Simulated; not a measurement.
# GdTe: parallel and opposed starts

Does GdTe prefer parallel or opposed moments?

Calculated with an electronic-structure code; LDA with U = 4.8 eV on Gd f; plane-wave spin-polarised DFT, collinear, default PAW files, self-consistent single point.

In doubt: warnings of the run leave room for a lower electronic state (steps 3, 4, 5), so energies may not be the lowest and differences between runs may mislead.

## Step 1: The starting structure

Symmetry: P-6m2, No. 187, hexagonal system. The conventional cell has a = 4.142 Å, b = 4.142 Å, c = 4.105 Å, α = 90.00°, β = 90.00°, γ = 120.00°. Gd has 6 Te at 3.15 Å nearest. Nearest to Te lie 6 Gd at 3.15 Å. Farther neighbours and most contacts between anions are not listed.

Structure file:

```cif
data_structure
_symmetry_space_group_name_H-M 'P-6m2'
_symmetry_Int_Tables_number 187
_cell_length_a 4.1415
_cell_length_b 4.1415
_cell_length_c 4.1052
_cell_angle_alpha 90.000
_cell_angle_beta 90.000
_cell_angle_gamma 120.000
_cell_volume 60.98
loop_
_atom_site_label
_atom_site_type_symbol
_atom_site_symmetry_multiplicity
_atom_site_Wyckoff_symbol
_atom_site_fract_x
_atom_site_fract_y
_atom_site_fract_z
_atom_site_occupancy
Gd1 Gd 1 b 0.00000 0.00000 0.50000 1
Te1 Te 1 e 0.66667 0.33333 0.00000 1
```

## Step 2: Start 1: ferro +

The first start has every moment pointing the same way.

input.yaml

```yaml
crystal:
  lattice:
    - [4.1415481358, 0.0, 0.0]
    - [-2.0707740679, 3.5866858966, 0.0]
    - [0.0, 0.0, 4.10524389]
  atoms:
    - { symbol: Gd, position: [0.0, 0.0, 0.5], spin: 7.0 }
    - { symbol: Te, position: [0.66666667, 0.33333333, 0.0] }
magnetization:
  spin_polarized: true
kpoints:
  mp_grid: { grid: [8, 8, 8] }
hamiltonian:
  xc: lda
  hubbard: { sites: [{ species: Gd, l: f, u_eff: 4.8 }] }
scf:
  occupations: { method: fermi_dirac, width: 0.05 }
checkpoint:
  write: ground.run
  compress: false
  write_wavefunctions: false
  write_every: 100000
```

On the command line:

```
$ dft run input.yaml --threads 2 --pin off --max-ram 5120MiB --backend cpu --events-out ev --progress --plain --runs-dir out
```

Numbers of over 12 decimals in the logs are rounded to 6 here.

The log of the run:

```text
Gd: projections on atomic orbitals take those of the free atom [Kr 4d10] 4f7 5s2 5p6 5d1 6s2, of charge +0.00 (hamiltonian.pseudopotentials.projection_atoms); the dataset's partial waves leave at most 2.5e-4 of an orbital's norm unspanned inside its sphere
Te: projections on atomic orbitals take those of the free atom [Kr] 4d10 5s2 5p4, of charge +0.00 (hamiltonian.pseudopotentials.projection_atoms); the dataset's partial waves leave at most 7.8e-6 of an orbital's norm unspanned inside its sphere
Engine: dft, aarch64-unknown-linux-gnu
Pseudopotentials: kind: paw
Pseudopotential: Gd, paw, valence charge 18, recommended cutoff 420 eV (normal), Gd.paw
Pseudopotential: Te, paw, valence charge 16, recommended cutoff 420 eV (normal), Te.paw
Functional definition: SPW92
  exchange = slater_x
  correlation = pw_c
Crystal: 2 atoms, lattice volume = 60.981 Å³
Basis set: ecut = 420 eV, 1177 PW (Γ)
Bands: 25, of which v1, the nominal top of the filled ones, is band 17 counted from 1 (16 counted from 0)
Symmetry: 12 space group operations
Space group: P-6m2 (ITA 187), of the structure as read, at distance tolerance 3.9e-5 Å
Magnetic group: BNS 187.209 (UNI 1439), of the structure as read, at distance tolerance 3.9e-5 Å
k-points: 50 of 512 (time reversal used)
Non-local potential: Gd, projectors of the file, l = 0: 3, l = 1: 2, l = 2: 2, l = 3: 3
Non-local potential: Te, projectors of the file, l = 0: 2, l = 1: 2, l = 2: 2, l = 3: 2
PAW form: soft (Blöchl's): semilocal exchange-correlation on the pseudo side does not see the compensation charge
PAW frozen core: Gd, regenerated for the run's functional, and the local potential with it (the file was generated under x = pbe(κ = 0.804, μ = 0.219515), c = pbe(β = 0.066725))
PAW frozen core: Te, regenerated for the run's functional, and the local potential with it (the file was generated under x = pbe(κ = 0.804, μ = 0.219515), c = pbe(β = 0.066725))
PAW one-centre angular grid: Gd, 590 points (default); XC on 64 Gauss nodes
PAW one-centre angular grid: Te, 590 points (default); XC on 64 Gauss nodes
Initial density: superposition of atomic densities (chi_scale 0.1, normalization cell, long waves kept (reshape's long-wave potential 0.00 eV rms))
Starting moments: Σ|m| = 7 μB on 1 of 2 sites
Initial wavefunctions: pseudopotential atomic-orbital guess
Functional: x = slater, c = lda
SCF iter   1: F=—  HF=-15956.976231 eV  |F-HF|=—  |Δ(HF+E_count)|=         —  Δρ=3.32e-2 (↑3.32e-2 ↓2.02e-2)  dr2=2.64e0  dr2_m=1.50e-1  M=7.341 μB ∫|m|=7.396 μB  β_m=0.30  ethr=3.10e-3  ⟨swp⟩=5.6  Hψ=10633  notcnv=0
Mixer restart at iter 1: flushing history
preconditioner: auto → Kerker (q_TF=auto, 2.475 Å⁻¹)  [metal: Δε(μ)=0.002 eV  Ē_g=8.058 eV  σ=0.050 eV  W_gap=0.01  n_scr=20 (ndim 8)  ℏωp=19.0 eV  f_vac=0.000  D(μ)=5.67/eV (n_scr^D=70)]
spin=Collinear: Kerker preconditioning applied to the charge; magnetization (m = ρ↑ − ρ↓) channel mixes plain (no charge-response kernel on spin).
SCF iter   2: F=—  HF=-15956.448365 eV  |F-HF|=—  |Δ(HF+E_count)|=   5.28e-1  Δρ=2.12e-2 (↑2.12e-2 ↓1.86e-2)  dr2=1.05e0  dr2_m=1.08e-1  M=7.444 μB ∫|m|=7.496 μB  β_m=0.51  ethr=3.10e-3  ⟨swp⟩=3.3  Hψ=4481  notcnv=0  defer=4
SCF iter   3: F=—  HF=-15956.371627 eV  |F-HF|=—  |Δ(HF+E_count)|=   7.67e-2  Δρ=1.30e-2 (↑8.52e-3 ↓1.30e-2)  dr2=9.76e-2  dr2_m=4.99e-2  M=7.630 μB ∫|m|=7.690 μB  β_m=0.65  ethr=3.08e-3  ⟨swp⟩=3.2  Hψ=4735  notcnv=0  defer=3
SCF iter   4: F=—  HF=-15956.630864 eV  |F-HF|=—  |Δ(HF+E_count)|=   2.59e-1  Δρ=7.43e-3 (↑1.87e-3 ↓7.43e-3)  dr2=3.71e-2  dr2_m=7.71e-3  M=7.795 μB ∫|m|=7.873 μB  β_m=0.83  ethr=2.87e-4  ⟨swp⟩=3.0  Hψ=5643  notcnv=0  defer=4
SCF iter   5: F=—  HF=-15956.672273 eV  |F-HF|=—  |Δ(HF+E_count)|=   4.14e-2  Δρ=1.07e-3 (↑8.46e-4 ↓1.07e-3)  dr2=2.22e-3  dr2_m=6.91e-5  M=7.831 μB ∫|m|=7.924 μB  β_m=0.77  ethr=1.09e-4  ⟨swp⟩=2.2  Hψ=5113  notcnv=0  defer=4
SCF iter   6: F=—  HF=-15956.673490 eV  |F-HF|=—  |Δ(HF+E_count)|=   1.22e-3  Δρ=4.77e-4 (↑3.39e-4 ↓4.77e-4)  dr2=6.48e-4  dr2_m=1.53e-5  M=7.828 μB ∫|m|=7.921 μB  β_m=0.89  ethr=6.54e-6  ⟨swp⟩=2.0  Hψ=5101  notcnv=0  defer=7
SCF iter   7: F=—  HF=-15956.673371 eV  |F-HF|=—  |Δ(HF+E_count)|=   1.19e-4  Δρ=2.64e-4 (↑9.52e-5 ↓2.64e-4)  dr2=7.90e-5  dr2_m=7.23e-6  M=7.829 μB ∫|m|=7.922 μB  β_m=0.91  ethr=1.91e-6  ⟨swp⟩=2.0  Hψ=4601  notcnv=0  defer=6
SCF iter   8: F=—  HF=-15956.673431 eV  |F-HF|=—  |Δ(HF+E_count)|=   5.96e-5  Δρ=5.93e-5 (↑4.30e-5 ↓5.93e-5)  dr2=1.51e-5  dr2_m=1.30e-7  M=7.828 μB ∫|m|=7.921 μB  β_m=0.96  ethr=2.32e-7  ⟨swp⟩=1.8  Hψ=3201  notcnv=0  defer=6
SCF iter   9: F=—  HF=-15956.673428 eV  |F-HF|=—  |Δ(HF+E_count)|=   2.42e-6  Δρ=1.92e-5 (↑1.16e-5 ↓1.92e-5)  dr2=6.66e-7  dr2_m=6.72e-8  M=7.827 μB ∫|m|=7.921 μB  β_m=0.98  ethr=4.45e-8  ⟨swp⟩=2.5  Hψ=3749  notcnv=0  defer=6
SCF iter  10: F=—  HF=-15956.673428 eV  |F-HF|=—  |Δ(HF+E_count)|=   1.34e-7  Δρ=3.90e-6 (↑2.83e-6 ↓3.90e-6)  dr2=1.02e-8  dr2_m=4.24e-9  M=7.827 μB ∫|m|=7.920 μB  β_m=0.99  ethr=1.96e-9  ⟨swp⟩=2.1  Hψ=3637  notcnv=0  defer=6
SCF iter  11: F=-15956.673428 eV  HF=-15956.673428 eV  |F-HF|=1.06e-9  |Δ(HF+E_count)|=   8.35e-9  Δρ=1.32e-6 (↑7.49e-7 ↓1.32e-6)  dr2=2.21e-9  dr2_m=2.11e-10  M=7.827 μB ∫|m|=7.920 μB  ethr=2.99e-11  ⟨swp⟩=1.0  Hψ=7076  notcnv=0
SCF 1 converged in 11 iterations: F = -15956.673428 eV  dr2 = 2.21e-9
  greatest PAW one-centre occupation: 0.999 electrons in one spin orbital (limit 2), on the Te atom at site 1 (counted from 0), in its partial waves of l = 2
SCF converged after 11 iterations
Magnetization: 7.8269 μB (20.9135 up, 13.0865 down)
Absolute magnetization: 7.9209 μB (∫|ρ↑−ρ↓|, with the PAW one-centre terms)
Spin contamination: 0.0125 ħ² per cell (⟨S²⟩ above its minimum at these occupations)
Per-site moments (μB) at R_I (Å): [(7.345313, 1.299914), (-0.034728, 1.299914)]
Free energy (F): -15956.673428 eV
Harris-Foulkes:  -15956.673428 eV  (|F-HF|=1.06e-9)
Internal energy: -15956.666251 eV  (E = F + TS)
E sigma→0 (E₀):  -15956.669840 eV
Entropy (-TS):   -0.007177 eV (-3.589 meV/atom)
Fermi energy:    12.005668 eV
--- Per-component energies (eV) ---
  E_band       = -286.228397
  E_kinetic    = 588.110050
  E_local      = -3280.744007  (includes V_loc(G=0)·N_el)
  E_nonlocal   = -12.368334
  E_hartree    = 1642.789121
  E_xc         = -356.972263
  E_vxc        = -359.736973  (∫ρ·V_xc dr)
  E_hubbard    = 0.058007  (on-site DFT+U / exact-exchange correction)
  E_vhub       = -16.729882  (the Hubbard potential's part of the band-sum identity)
  E_paw        = -10754.915638  (= ΣΔE_a)
  E_vpaw       = -490.333988  (= ΣTr[D̂ρ^β])
  E_aug_tail   = -0.000192  (compensation charges beyond the density's cutoff)
  E_ewald      = -3784.580689
  E_core_change = 1.957694  (= ΣΔE_core)
  E_smearing   = -0.007177  (= −TS)
  E_closure    = 0.000000  (closes the sum)
  Σ components = -15956.673428   (vs F -15956.673428, Δ=0.00e0)
Occupation matrices written to <dir>
```

The job ended after 11 s (2 threads of Arm Neoverse V1, shared host; peak memory 0.51 GiB).

Site moment by atom:

```csv
atom,site moment (μB)
Gd1,7.35
Te2,-0.03
```

The run ends ferromagnetic, with moments up to 7.35 μB.

## Step 3: Start 2: antiferro q=(0,0,1/2) +−

Wavevectors q are in fractions of the reciprocal vectors of the first cell as typed.

Now an order with opposed moments, at the same cutoff and smearing.

This order needs a doubled cell of 4 atoms.

input.yaml, the sections that differ from step 2:

```yaml
crystal:
  lattice:
    - [4.1415481358, 0.0, 0.0]
    - [-2.0707740679, 3.5866858966, 0.0]
    - [0.0, 0.0, 8.21048778]
  atoms:
    - { symbol: Gd, position: [0.0, 0.0, 0.25], spin: 7.0 }
    - { symbol: Gd, position: [0.0, 0.0, 0.75], spin: -7.0 }
    - { symbol: Te, position: [0.66666667, 0.33333333, 0.0] }
    - { symbol: Te, position: [0.66666667, 0.33333333, 0.5] }
kpoints:
  mp_grid: { grid: [8, 8, 4] }
output:
  write_density: true
  write_potential: true
  elf: true
  volumetric_format: npy
# magnetization, hamiltonian, scf, checkpoint: as in step 2
```

The log of the run:

```text
[...]
Crystal: 4 atoms, lattice volume = 121.962 Å³
Basis set: ecut = 420 eV, 2343 PW (Γ)
Bands: 50, of which v1, the nominal top of the filled ones, is band 34 counted from 1 (33 counted from 0)
[... 1 set-up line as in the run before ...]
[...]
k-points: 30 of 256 (time reversal used)
[...]
Starting moments: Σ|m| = 14 μB on 2 of 4 sites
Starting magnetic order: antiferromagnet; a translation exchanges its spin sublattices: spin-degenerate at every k-point
[...]
SCF iter   1: F=—  HF=-31913.958724 eV  |F-HF|=—  |Δ(HF+E_count)|=         —  Δρ=2.74e-2 (↑2.74e-2 ↓2.74e-2)  dr2=5.35e0  dr2_m=2.85e-1  M=0.000 μB ∫|m|=14.686 μB  β_m=0.30  ethr=3.10e-3  ⟨swp⟩=6.1  Hψ=5395  notcnv=0  defer=3
[...]
SCF iter  11: F=-31913.248492 eV  HF=-31913.248492 eV  |F-HF|=1.48e-9  |Δ(HF+E_count)|=   5.70e-8  Δρ=1.44e-6 (↑1.44e-6 ↓1.44e-6)  dr2=8.15e-9  dr2_m=1.06e-9  M=0.000 μB ∫|m|=15.509 μB  ethr=9.18e-11  ⟨swp⟩=8.6  Hψ=5861  notcnv=0
SCF 1 converged in 11 iterations: F = -31913.248492 eV  dr2 = 8.15e-9
[...]
WARN: an SCF from ferromagnetic starting moments (-7.00, -7.00, 0.00, 0.00 Bohr magnetons, atom by atom) was not made, by what the run has read of turns of its moments that order reads lower: the deck asks for what bars it, or types moments that do (magnetization.spin_polarized, in the input reference, names some of the keys), or the run goes by scf.lower_state_search: light, the default, which as a rule tries one only behind a close that has lost an order of both signs, or on which an open d or half-filled 4f shell of a PAW file has lost a moment that was set nearer to Hund's than to what is left; [rest of the remark cut]
SCF converged after 11 iterations
Magnetization: 0.0000 μB (34.0000 up, 34.0000 down)
Absolute magnetization: 15.5115 μB (∫|ρ↑−ρ↓|, with the PAW one-centre terms)
[...]
Per-site moments (μB) at R_I (Å): [(7.289027, 1.299914), (-7.289027, 1.299914), (4.504052852701058e-16, 1.299914), (-4.789817568984732e-16, 1.299914)]
Free energy (F): -31913.248492 eV
[...]
Internal energy: -31913.224325 eV  (E = F + TS)
E sigma→0 (E₀):  -31913.236409 eV
Entropy (-TS):   -0.024167 eV (-6.042 meV/atom)
Fermi energy:    12.025381 eV
[...]
--- Band table (eV; the first three rows and the last of 60) ---
  k-point 0 ↑: bands = [... 30 lower, 10.0733, 10.1896, 10.1896, 10.8221, 12.8130, 12.8130, 13.2645, 13.5757, ... 12 higher]
  k-point 1 ↑: bands = [... 30 lower, 9.8227, 10.1442, 10.1442, 11.6775, 12.8390, 12.8390, 13.4362, 13.4801, ... 12 higher]
  k-point 2 ↑: bands = [... 30 lower, 9.9068, 10.0667, 10.0667, 12.3809, 13.0121, 13.0121, 13.1730, 13.1730, ... 12 higher]
  k-point 29 ↓: bands = [... 30 lower, 8.3047, 8.3795, 8.5185, 12.0346, 12.6961, 13.6272, 13.6508, 13.6911, ... 12 higher]
Occupation matrices written to <dir>
```

Wall time 18 s (2 threads); peak memory 0.59 GiB.

Site moment by atom:

```csv
atom,site moment (μB)
Gd1,7.29
Gd2,-7.29
Te3,0.00
Te4,0.00
```

The run ends antiferromagnetic, with moments up to 7.29 μB, 24.6 meV an atom above the first run in free energy.

## Step 4: Run 3 (antiferro q=(0,1/2,1/2) +−)

A self-consistent run from these starting moments shows which magnetic state they lead to.

The cell is doubled to 4 atoms to hold this order.

This run holds the same structure in another cell (b 4.142 → 8.283 Å, c 8.210 → 5.831 Å, α 90.0 → 44.7°, β 90.0 → 110.8°).

input.yaml, the sections that differ from step 3:

```yaml
crystal:
  lattice:
    - [4.1415481358, 0.0, 0.0]
    - [-4.1415481358, 7.1733717932, 0.0]
    - [-2.0707740679, 3.5866858966, 4.10524389]
  atoms:
    - { symbol: Gd, position: [0.0, 0.75, 0.5], spin: 7.0 }
    - { symbol: Gd, position: [0.0, 0.25, 0.5], spin: -7.0 }
    - { symbol: Te, position: [0.66666667, 0.166666665, 0.0] }
    - { symbol: Te, position: [0.66666667, 0.666666665, 0.0] }
kpoints:
  mp_grid: { grid: [8, 4, 8] }
# magnetization, hamiltonian, scf, checkpoint: as in step 3
# output: removed
```

The log of the run:

```text
[...]
Crystal: 4 atoms, lattice volume = 121.962 Å³
Basis set: ecut = 420 eV, 2377 PW (Γ)
Bands: 50, of which v1, the nominal top of the filled ones, is band 34 counted from 1 (33 counted from 0)
Symmetry: 4 space group operations
[...]
k-points: 55 of 256 (time reversal used)
[...]
Starting moments: Σ|m| = 14 μB on 2 of 4 sites
[...]
Per-site moments (μB) at R_I (Å): [(7.185349, 1.299914), (-7.185349, 1.299914), (5.928940057740549e-18, 1.299914), (-8.891722651085912e-17, 1.299914)]
Free energy (F): -31913.154003 eV
[...]
Internal energy: -31913.113281 eV  (E = F + TS)
E sigma→0 (E₀):  -31913.133642 eV
Entropy (-TS):   -0.040722 eV (-10.181 meV/atom)
Fermi energy:    11.934790 eV
[...]
Occupation matrices written to <dir>
[key lines of the parts left out:]
SCF converged after 11 iterations
Magnetization: 0.0000 μB (34.0000 up, 34.0000 down)
```

It took 29 s on 2 threads; peak memory 0.78 GiB.

Site moment by atom:

```csv
atom,site moment (μB)
Gd1,7.19
Gd2,-7.19
Te3,0.00
Te4,0.00
```

The run ends antiferromagnetic, with moments up to 7.19 μB, 48.2 meV an atom above the first run in free energy.

## Step 5: Start 4: antiferro q=(0,1/2,0) +−

The density is converged from the given moments; the state reached depends on that start.

This order needs a doubled cell of 4 atoms.

This run holds the same structure in another cell (c 5.831 → 4.105 Å, α 44.7 → 90.0°, β 110.8 → 90.0°).

input.yaml, the sections that differ from step 4:

```yaml
crystal:
  lattice:
    - [4.1415481358, 0.0, 0.0]
    - [-4.1415481358, 7.1733717932, 0.0]
    - [0.0, 0.0, 4.10524389]
  atoms:
    - { symbol: Gd, position: [0.0, 0.0, 0.5], spin: 7.0 }
    - { symbol: Gd, position: [0.0, 0.5, 0.5], spin: -7.0 }
    - { symbol: Te, position: [0.66666667, 0.166666665, 0.0] }
    - { symbol: Te, position: [0.66666667, 0.666666665, 0.0] }
# magnetization, kpoints, hamiltonian, scf, checkpoint: as in step 4
```

The log of the run:

```text
[...]
Crystal: 4 atoms, lattice volume = 121.962 Å³
Basis set: ecut = 420 eV, 2375 PW (Γ)
Bands: 50, of which v1, the nominal top of the filled ones, is band 34 counted from 1 (33 counted from 0)
[... 1 set-up line as in the run before ...]
[...]
k-points: 65 of 256 (time reversal used)
[...]
Starting moments: Σ|m| = 14 μB on 2 of 4 sites
[...]
Absolute magnetization: 14.9182 μB (∫|ρ↑−ρ↓|, with the PAW one-centre terms)
[...]
Per-site moments (μB) at R_I (Å): [(7.162427, 1.299914), (-7.162427, 1.299914), (-0.016097, 1.299914), (0.016097, 1.299914)]
Free energy (F): -31913.137296 eV
[...]
Internal energy: -31913.096069 eV  (E = F + TS)
E sigma→0 (E₀):  -31913.116682 eV
Entropy (-TS):   -0.041228 eV (-10.307 meV/atom)
Fermi energy:    11.937516 eV
[...]
Occupation matrices written to <dir>
[key lines of the parts left out:]
SCF converged after 11 iterations
Magnetization: 0.0000 μB (34.0000 up, 34.0000 down)
```

It took 33 s on 2 threads; peak memory 0.84 GiB; 66 s of CPU time.

The run ends antiferromagnetic, with moments up to 7.16 μB, 52.4 meV an atom above the first run in free energy.

## Step 6: Ranking

Lowest of the starts tried; no proof of the ground state. Ranking, by row:

```csv
typed order,final state,order kept,energy over the lowest (meV an atom),energy (meV a magnetic atom),largest moment (μB),net moment (μB a cell),atoms
ferro +,ferromagnetic,yes,0,0,7.345,7.827,2
"antiferro q=(0,0,1/2) +-",antiferromagnetic,yes,24.59,49.18,7.289,0,4
"antiferro q=(0,1/2,1/2) +-",antiferromagnetic,yes,48.21,96.43,7.185,0,4
"antiferro q=(0,1/2,0) +-",antiferromagnetic,yes,52.39,104.8,7.162,0,4
```

## Step 7: Check by the couplings

Couplings from a run on the lowest state (constrained moments), the nearest shells, then any above a tenth of the largest J:

```csv
pair,distance (Å),mean J (meV),range within the shell (meV)
Gd–Gd,4.11,1.82,0
Gd–Gd,4.14,5.59,0
Gd–Gd,5.83,1.09,0
Gd–Gd,7.17,-0.167,0
Gd–Gd,8.21,0.011,0
Gd–Gd,8.27,0.222,0
Gd–Gd,8.28,-0.131,0
Gd–Gd,9.20,0.0625,0
```

With E = −Σ J e·e over ordered pairs, summed pair by pair out to 11.66 Å, the orders cost (meV a magnetic atom):

```csv
typed order,self-consistent,from the couplings
ferro +,0.0,0.0
"antiferro q=(0,0,1/2) +-",49.2,35.3
"antiferro q=(0,1/2,1/2) +-",96.4,56.9
"antiferro q=(0,1/2,0) +-",104.8,63.7
```

## Step 8: Summary of results

```
lowest state found                : ferromagnetic (typed ferro +)
largest site moment in that state : 7.35 μB
net moment a cell in that state   : 7.83 μB
next state                        : antiferromagnetic, 49.2 meV a magnetic atom higher
```

Of the runs that finished, the ferromagnetic state from the start «ferro +» lies lowest, with moments up to 7.35 μB, 49 meV a magnetic atom below the next, an antiferromagnetic state. The moments on Gd change by no more than 3 % between the orders, so they keep their size. The couplings rank the orders as the self-consistent runs do; the largest miss is 41.1 meV, on an order at 105 meV.

**Limits.** Only free energies at a smearing of 0.05 eV are compared; with states at the Fermi level the differences shift at zero width. Only 4 distinct end states were reached, which is no proof of the ground state: further patterns and wavevectors are not in the ranking. The cell is a computed entry of a database, at its computed volume; whether it is the phase that this substance takes at low temperature was not checked, so the results belong to this structure alone. The 4f shell is half filled, so it carries no orbital moment to first order.

[Logs and program files are shortened in this print: banners, set-up blocks, solver, clock and traceback lines can be left out without a mark of their own.]

[Logs are printed without paths, hosts, clocks, repeated set-up lines and the standing remarks that a program may print on its own settings, such as how far it seeks lower states.]

[Hosts, paths, dates, database ids (printed as entryN), source tags and the programs' standing remarks are cut or masked in the printed files.]

[Where a cell is said to come from a database of computed structures, the database is the Materials Project.]
